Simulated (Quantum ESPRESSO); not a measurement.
## Aluminum: heat capacity C_V against temperature, fitted and tested on a withheld row

System: Aluminum, 1 Al in the cell, space group Fm-3m. Cell as run: a = 2.813, b = 2.813, c = 2.813 Å, angles 60.0, 60.0, 60.0°, 1 atoms. From the study “Aluminum (Fm-3m): phonons by linear response”.

Method: DFT LDA, scalar-relativistic, plane waves, PseudoDojo norm-conserving pseudopotentials (Quantum ESPRESSO 7.5). Settings shared by all rows: cutoff 44 Ry, 16×16×16 k-mesh, Marzari-Vanderbilt occupations, smearing width 0.02 Ry, 4×4×4 q-mesh, acoustic sum rule “simple”, DOS mesh 20×20×20. These are harmonic frequencies at zero temperature: anharmonic shifts and linewidths and thermal expansion are left out.

Harmonic thermodynamic functions per atom, summed over the density of states scaled to three modes an atom; melting is ignored.

Computed values, one withheld:

| temperature (K) | heat capacity C_V (J/mol-atom/K) |
| --- | --- |
| 0 | 0.00 |
| 50 | 3.29 |
| 100 | 12.19 |
| 200 | 20.30 |
| 300 | 22.69 |
| 400 | 23.64 |
| 500 | 24.10 |
| 600 | 24.35 |
| 700 | 24.50 |
| 800 | 24.61 |
| 900 | 24.68 |
| 1000 | ? |

**Question.** What heat capacity C_V should the row at temperature = 1000 K hold? Fit a suitable law to the other rows.

**Law.** At high temperature the harmonic heat capacity approaches 3R as C_V = 3R (1 − Θ²/20T² + b/T⁴), a parabola in 1/T², with Θ the second-moment Debye temperature. Only rows above 0.85 × 3R are used. In symbols, C_V = c0 + c1 w + c2 w², w = 10⁴/T², with heat capacity C_V in J/mol-atom/K.

**Fit.** Least squares on 7 rows gives c0 = 24.9417, c1 = -21.5722 and c2 = 11.7811.

| temperature (K) | w | computed | fit | computed − fit |
| --- | --- | --- | --- | --- |
| 300 | 0.11111 | 22.69 | 22.690 | 0.000 |
| 400 | 0.0625 | 23.64 | 23.639 | 0.001 |
| 500 | 0.04 | 24.10 | 24.098 | 0.002 |
| 600 | 0.027778 | 24.35 | 24.352 | -0.002 |
| 700 | 0.020408 | 24.50 | 24.506 | -0.006 |
| 800 | 0.015625 | 24.61 | 24.608 | 0.002 |
| 900 | 0.012346 | 24.68 | 24.677 | 0.003 |

The intercept, 24.94, stands against 3R = 24.94 J/(mol K). From the linear term, Θ = √(−20 × 10⁴ c1 / c0) = 416 K.

**Prediction.** At temperature = 1000 K, w = 0.01, so the law predicts 24.727 J/mol-atom/K. The computed value is 24.73 J/mol-atom/K, within one unit of its last digit of the prediction. The row lies beyond the fitted rows, so this is an extrapolation. The miss is of the size of the rounding of the printed values.

Wall times in the study that this comes from, which may hold more runs than are used here (LDA, Al, 1 atom, k-mesh 16×16×16, cutoff 44 Ry), on shared hosts:

| program | run | q-mesh | hardware | wall time |
| --- | --- | --- | --- | --- |
| Quantum ESPRESSO's pw.x | SCF | – | 4 MPI ranks of Intel Xeon at 2.70GHz | 5.5 s |
| Quantum ESPRESSO's ph.x | phonons by linear response | 4×4×4 | 4 MPI ranks of Intel Xeon at 2.70GHz | 6.2 min |
| Quantum ESPRESSO's matdyn.x | phonon density of states | 4×4×4 | 1 thread of Intel Xeon at 2.70GHz | 4.8 s |

Each time is that of one step. Some steps read the files of earlier runs, which need not all be listed here.

[Hosts, paths, dates, database ids (printed as entryN), source tags and the programs' standing remarks are cut or masked in the printed files.]
